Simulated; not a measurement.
**Cost against accuracy in the optics of BeS**

Aim: to see which settings the spectrum of BeS depends on, and what each costs. The cell comes from an older database entry, whose edges can differ from later determinations, mostly by under a per cent.

Main program and level: unnamed code; DFT, PBE, plane-wave PAW, default files, scalar-relativistic, independent-particle optical response without local fields.

The database entry behind the starting cell differs from later determinations by our own check (0.1 to 0.3 % short, probably kX units), so it need not match the best structure at ambient conditions.

## Step 1: The structure

It takes space group F-43m (No. 216, cubic). Conventional cell: a = 4.850 Å, b = 4.850 Å, c = 4.850 Å, α = 90.00°, β = 90.00°, γ = 90.00°. S has 4 Be at 2.10 Å nearest. Be has 4 S at 2.10 Å nearest. Farther neighbours and most contacts between anions are not listed.

## Step 2: Spectrum

With the density converged, the vertical transitions are summed over the zone.

The input, input.yaml:

```yaml
crystal:
  lattice:
    - [0.0, 2.425, 2.425]
    - [2.425, 0.0, 2.425]
    - [2.425, 2.425, 0.0]
  atoms:
    - { symbol: S, position: [0.75, 0.75, 0.75] }
    - { symbol: Be, position: [0.0, 0.0, 0.0] }
kpoints:
  mp_grid: { grid: [8, 8, 8] }
scf:
  occupations: { method: fixed }
hamiltonian:
  xc: pbe
  pseudopotentials: { kind: paw }
output:
  optics:
    e_range: [0, 20]
    de: 0.05
    sigma: 0.15
    nscf_kmesh: { grid: [11, 11, 11] }
    bands: auto
```

On the command line:

```sh
dft run input.yaml --threads 2 --pin off --max-ram 5120MiB --backend cpu --events-out ev --progress --plain --runs-dir out
```

Numbers of over 12 decimals in the logs are rounded to 6 here.

The program printed:

```text
[...]
Crystal: 2 atoms, lattice volume = 28.521 Å³
Basis set: ecut = 420 eV, 537 PW (Γ)
Bands: 8, of which v1, the nominal top of the filled ones, is band 4 counted from 1 (3 counted from 0)
[...]
Space group: F-43m (ITA 216), of the structure as read, at distance tolerance 3.1e-5 Å
k-points: 29 of 512 (time reversal used)
[...]
preconditioner: auto → none  [insulator: Δε(μ)=3.109 eV  Ē_g=12.793 eV  n_scr=0 (ndim 8)  ℏωp=19.7 eV  f_vac=0.000  ε∞_Penn≈3.4]
[...]
SCF 1 converged in 8 iterations: F = -996.963261 eV  dr2 = 1.22e-12
[...]
SCF converged after 8 iterations
Free energy (F): -996.963261 eV
[...]
Fermi energy:    5.339949 eV
[...]
(head of the table of spectra)
# eps_inf(xx yy zz) = 5.724091 5.724091 5.724091
# eps_inf_bands = all
# eps_inf_summed_bands(xx yy zz) = 5.716398 5.716398 5.716398
# eps_inf_completed(xx yy zz) = 5.724091 5.724091 5.724091
# k_sum = mesh_cells
# eps2_relative_error = 0.0006
# eps_inf_relative_error = 0.0037
# f_sum_n_eff(xx yy zz) = 6.938947 6.938947 6.938947 of n_electrons = 8.000000
# f_sum_n_eff_momentum_only(xx yy zz) = 9.044831 9.044831 9.044831
# n_bands = 23
# n_bands_set_by = photon_energy
# valid_up_to_ev = 33.872050
# evaluated_top_ev = 50.550000
# all_electron_strengths = true
# band_completion = completed
# lanczos_steps = 6
# wanted_up_to_ev = 25.647861
# change_inside_cells = 0.0000 (estimated)
```

The job ended after 9.3 s (2 threads of Arm Neoverse V1, shared host; peak memory 0.42 GiB).

This step gave:

```
electronic dielectric constant ε∞, mean over x, y and z (by symmetry where fewer were run) : 5.724
absorption onset, first axis (α over 10⁴ cm⁻¹, or the direct gap if that lies higher)      : 5.652 eV
main peak of Im epsilon, first axis                                                        : 6.943 eV
least direct gap on the mesh                                                               : 5.652 eV
bands summed                                                                               : 23
spectra valid up to                                                                        : 33.87 eV
program's estimate of the k-sum error in Im epsilon                                        : 0.06 %
electrons in the f-sum                                                                     : 6.939
```

The Im ε, any direction by photon energy; read off at these points:

| photon energy (eV) | Im ε, any direction |
| --- | --- |
| 5 | 0 |
| 6 | 9.21 |
| 7 | 24.5 |
| 8 | 10.9 |
| 9 | 6.18 |
| 10 | 3.51 |
| 11 | 2.25 |
| 12 | 1.89 |
| 13 | 1.54 |
| 14 | 1.00 |
| 15 | 0.800 |
| 16 | 0.583 |
| 17 | 0.471 |
| 18 | 0.384 |
| 19 | 0.317 |
| 20 | 0.352 |

The Im ε, any direction has its highest peak at 6.95 eV. 

## Step 3: Sum at the mesh points, shifted, 11×11×11

How good is the plain sum over mesh points?

Edit input.yaml of step 2 so:

```diff
@@ -20,3 +20,4 @@
     sigma: 0.15
-    nscf_kmesh: { grid: [11, 11, 11] }
+    nscf_kmesh: { grid: [11, 11, 11], shift: [0.5, 0.5, 0.5] }
+    kdotp_interpolation: "off"
     bands: auto
```

The program printed:

```text
[...]
Crystal: 2 atoms, lattice volume = 28.521 Å³
Basis set: ecut = 420 eV, 537 PW (Γ)
Bands: 8, of which v1, the nominal top of the filled ones, is band 4 counted from 1 (3 counted from 0)
[...]
k-points: 29 of 512 (time reversal used)
[...]
SCF 1 converged in 8 iterations: F = -996.963261 eV  dr2 = 1.22e-12
[...]
SCF converged after 8 iterations
Free energy (F): -996.963261 eV
[...]
Fermi energy:    5.339949 eV
[...]
(head of the table of spectra)
# eps_inf(xx yy zz) = 5.724753 5.724753 5.724753
# eps_inf_bands = all
# eps_inf_summed_bands(xx yy zz) = 5.717068 5.717068 5.717068
# eps_inf_completed(xx yy zz) = 5.724753 5.724753 5.724753
# k_sum = mesh_points (output.optics.kdotp_interpolation: off)
# eps_inf_relative_error = 0.0026
# f_sum_n_eff(xx yy zz) = 6.939953 6.939953 6.939953 of n_electrons = 8.000000
# f_sum_n_eff_momentum_only(xx yy zz) = 9.044721 9.044721 9.044721
# n_bands = 23
# n_bands_set_by = photon_energy
# valid_up_to_ev = 33.950897
# evaluated_top_ev = 50.450000
# all_electron_strengths = true
# band_completion = completed
# lanczos_steps = 6
# wanted_up_to_ev = 25.647861
```

Wall time 6.7 s (2 threads); peak memory 0.31 GiB.

Read-outs, printed or worked out from the files:

```
electronic dielectric constant ε∞, mean over x, y and z (by symmetry where fewer were run) : 5.725
least direct gap on the mesh                                                               : 5.634 eV
spectra valid up to                                                                        : 33.95 eV
electrons in the f-sum                                                                     : 6.940
```

The sum runs over mesh points 0.20 Å⁻¹ apart with no interpolation, so peaks are partly noise of the mesh and static values carry its error.

The runs together. The Im ε by photon energy; read off at these points:

| photon energy (eV) | base run | sum at the mesh points, shifted, 11×11×11 |
| --- | --- | --- |
| 5.0 | 0 | 0 |
| 5.5 | 0.378 | 0.353 |
| 6.0 | 9.21 | 8.76 |
| 6.5 | 16.3 | 15.9 |
| 7.0 | 24.5 | 24.4 |
| 7.5 | 14.1 | 13.7 |
| 8.0 | 10.9 | 9.33 |
| 8.5 | 8.51 | 8.05 |
| 9.0 | 6.18 | 7.84 |
| 9.5 | 4.61 | 4.33 |
| 10.0 | 3.51 | 4.29 |
| 10.5 | 2.70 | 2.23 |
| 11.0 | 2.25 | 2.29 |
| 11.5 | 2.29 | 2.41 |
| 12.0 | 1.89 | 1.97 |
| 12.5 | 1.72 | 1.66 |
| 13.0 | 1.54 | 1.37 |
| 13.5 | 1.20 | 1.11 |
| 14.0 | 1.00 | 1.22 |
| 14.5 | 0.855 | 0.698 |
| 15.0 | 0.800 | 0.806 |
| 15.5 | 0.641 | 0.610 |
| 16.0 | 0.583 | 0.582 |
| 16.5 | 0.526 | 0.586 |
| 17.0 | 0.471 | 0.479 |
| 17.5 | 0.425 | 0.388 |
| 18.0 | 0.384 | 0.431 |
| 18.5 | 0.319 | 0.289 |
| 19.0 | 0.317 | 0.354 |
| 19.5 | 0.365 | 0.339 |
| 20.0 | 0.352 | 0.358 |

ε∞ stays at 5.72 and the least direct gap goes from 5.65 to 5.63 eV, in 72 % of the base run's time.

## Step 4: Functional r2SCAN

r2SCAN is a meta-GGA; through the kinetic-energy density it tends to open gaps somewhat over a GGA.

This step: DFT, r2SCAN, plane-wave PAW, default files, scalar-relativistic, independent-particle optical response without local fields.

input.yaml, the sections that differ from step 3:

```yaml
hamiltonian:
  xc: r2scan
  pseudopotentials: { kind: paw }
output:
  optics:
    e_range: [0, 20]
    de: 0.05
    sigma: 0.15
    nscf_kmesh: { grid: [11, 11, 11] }
    bands: auto
# crystal, kpoints, scf: as in step 3
```

The program printed:

```text
[...]
Crystal: 2 atoms, lattice volume = 28.521 Å³
Basis set: ecut = 500 eV, 725 PW (Γ), exchange–correlation on 108×108×108 points (64 copies of the dense FFT grid, shifted against one another)
Bands: 8, of which v1, the nominal top of the filled ones, is band 4 counted from 1 (3 counted from 0)
[...]
k-points: 29 of 512 (time reversal used)
[...]
SCF 1 converged in 7 iterations: F = -1001.594978 eV  dr2 = 5.93e-12
[...]
SCF converged after 7 iterations
Free energy (F): -1001.594978 eV
[...]
Fermi energy:    5.131041 eV
[...]
(head of the table of spectra)
# eps_inf(xx yy zz) = 5.219397 5.219397 5.219397
# eps_inf_bands = all
# eps_inf_summed_bands(xx yy zz) = 5.211817 5.211817 5.211817
# eps_inf_completed(xx yy zz) = 5.219397 5.219397 5.219397
# k_sum = mesh_cells
# eps2_relative_error = 0.0007
# eps_inf_relative_error = 0.0037
# f_sum_n_eff(xx yy zz) = 7.309210 7.309210 7.309210 of n_electrons = 8.000000
# f_sum_n_eff_momentum_only(xx yy zz) = 8.567421 8.567421 8.567421
# n_bands = 23
# n_bands_set_by = photon_energy
# valid_up_to_ev = 35.879889
# evaluated_top_ev = 53.150000
# all_electron_strengths = true
# band_completion = completed
# lanczos_steps = 7
# wanted_up_to_ev = 25.647861
# change_inside_cells = 0.0000 (estimated)
```

It took 16 s on 2 threads; peak memory 0.5 GiB.

Read-outs, printed or worked out from the files:

```
electronic dielectric constant ε∞, mean over x, y and z (by symmetry where fewer were run) : 5.219
absorption onset, first axis (α over 10⁴ cm⁻¹, or the direct gap if that lies higher)      : 6.227 eV
main peak of Im epsilon, first axis                                                        : 7.548 eV
least direct gap on the mesh                                                               : 6.227 eV
spectra valid up to                                                                        : 35.88 eV
program's estimate of the k-sum error in Im epsilon                                        : 0.07 %
electrons in the f-sum                                                                     : 7.309
```

The runs together. Im ε against photon energy; read off at these points:

| photon energy (eV) | base run | functional r2SCAN |
| --- | --- | --- |
| 5.0 | 0 | 0 |
| 5.5 | 0.378 | 0 |
| 6.0 | 9.21 | 0.0488 |
| 6.5 | 16.3 | 6.84 |
| 7.0 | 24.5 | 13.5 |
| 7.5 | 14.1 | 22.8 |
| 8.0 | 10.9 | 13.5 |
| 8.5 | 8.51 | 11.1 |
| 9.0 | 6.18 | 8.90 |
| 9.5 | 4.61 | 6.47 |
| 10.0 | 3.51 | 4.86 |
| 10.5 | 2.70 | 3.74 |
| 11.0 | 2.25 | 2.90 |
| 11.5 | 2.29 | 2.34 |
| 12.0 | 1.89 | 2.42 |
| 12.5 | 1.72 | 2.03 |
| 13.0 | 1.54 | 1.76 |
| 13.5 | 1.20 | 1.63 |
| 14.0 | 1.00 | 1.37 |
| 14.5 | 0.855 | 1.08 |
| 15.0 | 0.800 | 0.928 |
| 15.5 | 0.641 | 0.803 |
| 16.0 | 0.583 | 0.756 |
| 16.5 | 0.526 | 0.622 |
| 17.0 | 0.471 | 0.552 |
| 17.5 | 0.425 | 0.496 |
| 18.0 | 0.384 | 0.451 |
| 18.5 | 0.319 | 0.409 |
| 19.0 | 0.317 | 0.364 |
| 19.5 | 0.365 | 0.289 |
| 20.0 | 0.352 | 0.294 |

ε∞ goes from 5.72 to 5.22, the least direct gap goes from 5.65 to 6.23 eV, the onset goes from 5.65 to 6.23 eV and the main peak goes from 6.94 to 7.55 eV, at 1.7 times the base run's time.

## Step 5: One more variant

In this try the input is made faulty on purpose, to show what that does.

This step: DFT, PBE, plane-wave PAW, default files, scalar-relativistic, independent-particle optical response without local fields.

Edit input.yaml of step 4 so:

```diff
@@ -9,7 +9,8 @@
 kpoints:
-  mp_grid: { grid: [8, 8, 8] }
+  mp_grid: { grid: [8, 7, 9] }
 scf:
   occupations: { method: fixed }
+  max_iter: 100
 hamiltonian:
-  xc: r2scan
+  xc: pbe
   pseudopotentials: { kind: paw }
```

The program printed:

```text
Warning: crystal.symmetry: narrowed to the stabiliser of the k-point mesh — unitary ops 24 → 1; excluded 23 operations that carry a point of the 8×7×9 mesh (shift [0, 0, 0]) off the mesh (the run samples exactly the mesh kpoints.mp_grid names, as under crystal.symmetry.detect: false, and its converged state has the mesh's symmetry, not the crystal's; ε∞, the Born charges and the force constants of a linear response (`dielectric:` by the response, `phonons.method: dfpt`) are averaged over those of the crystal's operations that the state keeps within a tolerance, where `mesh_tensors`, `unaveraged_element` or `gamma_mean_max_change_ev_ang2` stands beside them; [rest of the remark cut]
Engine: dft, aarch64-unknown-linux-gnu
Pseudopotentials: kind: paw
Pseudopotential: S, paw, valence charge 6, recommended cutoff 420 eV (normal), S.paw
Pseudopotential: Be, paw, valence charge 2, recommended cutoff 420 eV (normal), Be.paw
Functional definition: PBE
  parameter kappa = 0.804
  parameter beta = 0.066725
  exchange = pbe_x(kappa = kappa, mu = beta*pi^2/3)
  correlation = pbe_c(beta = beta)
Crystal: 2 atoms, lattice volume = 28.521 Å³
Basis set: ecut = 420 eV, 537 PW (Γ)
Bands: 8, of which v1, the nominal top of the filled ones, is band 4 counted from 1 (3 counted from 0)
Symmetry: 1 space group operations
k-points: 253 of 504 (time reversal used)
Non-local potential: S, projectors of the file, l = 0: 2, l = 1: 2, l = 2: 2
Non-local potential: Be, projectors of the file, l = 0: 2, l = 1: 2, l = 2: 1
PAW form: soft (Blöchl's): semilocal exchange-correlation on the pseudo side does not see the compensation charge
PAW one-centre angular grid: S, 110 points (default); XC on 64 Gauss nodes
PAW one-centre angular grid: Be, 110 points (default); XC on 64 Gauss nodes
Initial density: superposition of atomic densities (neutral atoms: chi_scale 0, normalization atom), corrected by the library's trained network
Initial wavefunctions: pseudopotential atomic-orbital guess
Functional: x = pbe(κ = 0.804, μ = 0.219515), c = pbe(β = 0.066725)
SCF iter   1: F=—  HF=-996.963722 eV  |F-HF|=—  |Δ(HF+E_count)|=         —  Δρ=7.57e-4  dr2=1.58e-4  ethr=1.77e-3  ⟨swp⟩=4.5  Hψ=14585  notcnv=0  defer=423
preconditioner: auto → none  [insulator: Δε(μ)=3.242 eV  Ē_g=12.788 eV  n_scr=0 (ndim 8)  ℏωp=19.7 eV  f_vac=0.000  ε∞_Penn≈3.4]
SCF iter   2: F=—  HF=-996.963242 eV  |F-HF|=—  |Δ(HF+E_count)|=   4.80e-4  Δρ=4.88e-4  dr2=6.65e-5  ethr=1.98e-6  ⟨swp⟩=2.2  Hψ=5490  notcnv=0  defer=494
SCF iter   3: F=—  HF=-996.963254 eV  |F-HF|=—  |Δ(HF+E_count)|=   1.21e-5  Δρ=1.73e-4  dr2=3.73e-6  ethr=8.32e-7  ⟨swp⟩=2.2  Hψ=2944  notcnv=0  defer=421
SCF iter   4: F=—  HF=-996.963285 eV  |F-HF|=—  |Δ(HF+E_count)|=   3.17e-5  Δρ=5.87e-5  dr2=6.91e-7  ethr=4.66e-8  ⟨swp⟩=2.2  Hψ=2999  notcnv=0  defer=50
SCF iter   5: F=—  HF=-996.963289 eV  |F-HF|=—  |Δ(HF+E_count)|=   3.81e-6  Δρ=1.40e-5  dr2=6.65e-8  ethr=8.63e-9  ⟨swp⟩=2.5  Hψ=2986  notcnv=0
SCF iter   6: F=—  HF=-996.963289 eV  |F-HF|=—  |Δ(HF+E_count)|=   1.95e-8  Δρ=2.14e-6  dr2=1.60e-9  ethr=8.31e-10  ⟨swp⟩=2.8  Hψ=3195  notcnv=0
SCF iter   7: F=—  HF=-996.963289 eV  |F-HF|=—  |Δ(HF+E_count)|=  3.36e-10  Δρ=2.26e-7  dr2=1.81e-11  ethr=2.01e-11  ⟨swp⟩=2.7  Hψ=3171  notcnv=0
SCF iter   8: F=-996.963289 eV  HF=-996.963289 eV  |F-HF|=6.82e-13  |Δ(HF+E_count)|=  6.14e-12  Δρ=6.27e-8  dr2=1.39e-12  ethr=1.00e-12  ⟨swp⟩=3.9  Hψ=8484  notcnv=0
SCF 1 converged in 8 iterations: F = -996.963289 eV  dr2 = 1.39e-12
[...]
NSCF: frozen V_eff on 666 k-points
```

Elapsed: 1.8 min, on 2 threads; peak memory 1.2 GiB.

In the SCF lines HF is the Harris–Foulkes energy and dr2 the Hartree energy of the density residual, in eV; the loop may stop once dr2 is under the threshold and the program's other checks hold. Hψ counts applications of the Hamiltonian.

The run was cut off at the time limit after its SCF cycle had converged; no result of it is taken.

The fault put into the input: a mesh that breaks the symmetry (kpoints.mp_grid.grid = [8, 7, 9]).

The base run's input doesn't have this fault.

## Step 6: All-electron LAPW

The same functional with all electrons and no frozen core.

This step: DFT, PBE, all-electron LAPW, scalar-relativistic, independent-particle optical response without local fields.

The input, input.yaml:

```yaml
crystal:
  lattice:
    - [0.0, 2.425, 2.425]
    - [2.425, 0.0, 2.425]
    - [2.425, 2.425, 0.0]
  atoms:
    - { symbol: S, position: [0.75, 0.75, 0.75] }
    - { symbol: Be, position: [0.0, 0.0, 0.0] }
kpoints:
  mp_grid: { grid: [8, 8, 8] }
scf:
  occupations: { method: fixed }
hamiltonian:
  xc: pbe
  pseudopotentials: { kind: all_electron, lapw: {} }
output:
  optics:
    e_range: [0, 20]
    de: 0.05
    sigma: 0.15
    nscf_kmesh: { grid: [14, 14, 14] }
    bands: { spectra_wanted_up_to: 20 }
```

The program printed:

```text
[...]
Crystal: 2 atoms, lattice volume = 28.521 Å³
Basis set: ecut = 270.392269 eV, 283 PW (Γ), exchange–correlation at level 2
Bands: 13, of which v1, the nominal top of the filled ones, is band 9 counted from 1 (8 counted from 0)
[...]
k-points: 29 of 512 (time reversal used)
[...]
SCF 1 converged in 8 iterations: F = -11266.724531 eV  dr2 = 5.89e-13
[...]
SCF converged after 8 iterations
Free energy (F): -11266.724531 eV
[...]
Fermi energy:    6.070894 eV
[...]
(head of the table of spectra)
# eps_inf(xx yy zz) = 5.718960 5.718960 5.718960
# eps_inf_bands = summed_not_served
# eps_inf_summed_bands(xx yy zz) = 5.718960 5.718960 5.718960
# eps_inf_relative_error = 0.0016
# f_sum_n_eff(xx yy zz) = 8.644534 8.644534 8.644534 of n_electrons = 18.000000
# n_bands = 27
# n_bands_set_by = photon_energy
# valid_up_to_ev = 32.148965
# evaluated_top_ev = 240.400000
```

Run time: 11 s. Hardware: 2 threads; peak memory 0.26 GiB; 22 s of CPU time.

This step gave:

| Property | Result |
| --- | --- |
| electronic dielectric constant ε∞, mean over x, y and z (by symmetry where fewer were run) | 5.719 |
| least direct gap on the mesh | 5.653 eV |
| bands summed | 27 |
| spectra valid up to | 32.15 eV |
| electrons in the f-sum | 8.645 |

The sum runs over mesh points 0.16 Å⁻¹ apart with no interpolation, so peaks are partly noise of the mesh and static values carry its error.

(Part 1 of 2 ends here.)

[Logs are printed without paths, hosts, clocks, repeated set-up lines and the standing remarks that a program may print on its own settings, such as how far it seeks lower states.]

[Hosts, paths, dates, database ids (printed as entryN), source tags and the programs' standing remarks are cut or masked in the printed files.]
